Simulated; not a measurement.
## BaTiO3 (P4mm): optical mode 3 E against strain, fitted and tested on a withheld row

The database entry behind the starting cell differs from later determinations by our own check (c/a about 0.6 % short), so it need not match the best structure at ambient conditions.

System: BaTiO3 (P4mm), 3 O, 1 Ti and 1 Ba in the cell. From the study “BaTiO3 (P4mm) under uniaxial strain along c”.

Method: DFT LDA, scalar-relativistic, plane waves, PAW; PAW set soft_1. Settings shared by all rows: cutoff 420 eV. These are harmonic frequencies at zero temperature: anharmonic shifts, linewidths and thermal expansion are left out. Spin-orbit coupling is left out, which can matter for the heavy elements here. The PAW files were made for PBE; the program adapts parts of them to the functional of the run, but their partial waves stay those of PBE, an approximation that was not tested in this session. Only the zone centre was solved, so an instability at another wavevector cannot show here.

Without the LO-TO term; optical modes are counted from below at rest and tracked from member to member by their patterns, and modes that stay within 0.3 cm⁻¹ of each other stand once; labels, where given, are those at rest; imaginary frequencies occur in the series; the edges not held and the atoms are relaxed in each cell.

Results; the value marked ? is withheld:

```tsv
strain (%)	optical mode 3 E (cm⁻¹)
-4	?
-3	183.46
-2	181.87
-1	180.52
0	179.08
1	177.60
2	176.15
3	174.78
4	173.54
```

**Question.** Fit the rows given and predict the optical mode 3 E at strain = -4 %.

**Law.** A mode that keeps its pattern shifts smoothly with strain, linearly at first; a cubic holds the slope and its change. In symbols, ω = c0 + c1 x + c2 x² + c3 x³, x in %, with optical mode 3 E in cm⁻¹.

**Fit.** Least squares on 8 rows gives c0 = 179.031, c1 = -1.458, c2 = 0.0093939 and c3 = 0.0026263.

```tsv
strain (%)	computed	fit	computed − fit
-3	183.46	183.419	0.041
-2	181.87	181.964	-0.094
-1	180.52	180.496	0.024
0	179.08	179.031	0.049
1	177.60	177.585	0.015
2	176.15	176.174	-0.024
3	174.78	174.812	-0.032
4	173.54	173.517	0.023
```

At zero strain the mode shifts by -1.46 cm⁻¹, or -0.814 %, for each percent of strain.

**Prediction.** At strain = -4 % the law predicts 184.845 cm⁻¹. The computed value is 184.93 cm⁻¹, 0.085 above the prediction (under 0.1 % of it). The row lies beyond the fitted rows, so this is an extrapolation. The miss is 1.9 times the rms residual of the fit, 0.044.

Measured cost of this study's runs, whether or not they are used above (LDA, BaTiO3, 5 atoms, cutoff 420 eV), all on 8 threads of Arm Neoverse N1, shared host:

| run | k-mesh | runs | wall time |
| --- | --- | --- | --- |
| cell relaxation | 6×6×6 | 1 | 20 s |
| cell relaxation | 8×8×8 | 10 | 11 to 36 s each |
| DFPT phonons | 8×8×8 | 9 | 2.5 to 2.7 min each |

[Logs are printed without paths, hosts, clocks, repeated set-up lines and the standing remarks that a program may print on its own settings, such as how far it seeks lower states.]

[Hosts, paths, dates, database ids (printed as entryN), source tags and the programs' standing remarks are cut or masked in the printed files.]
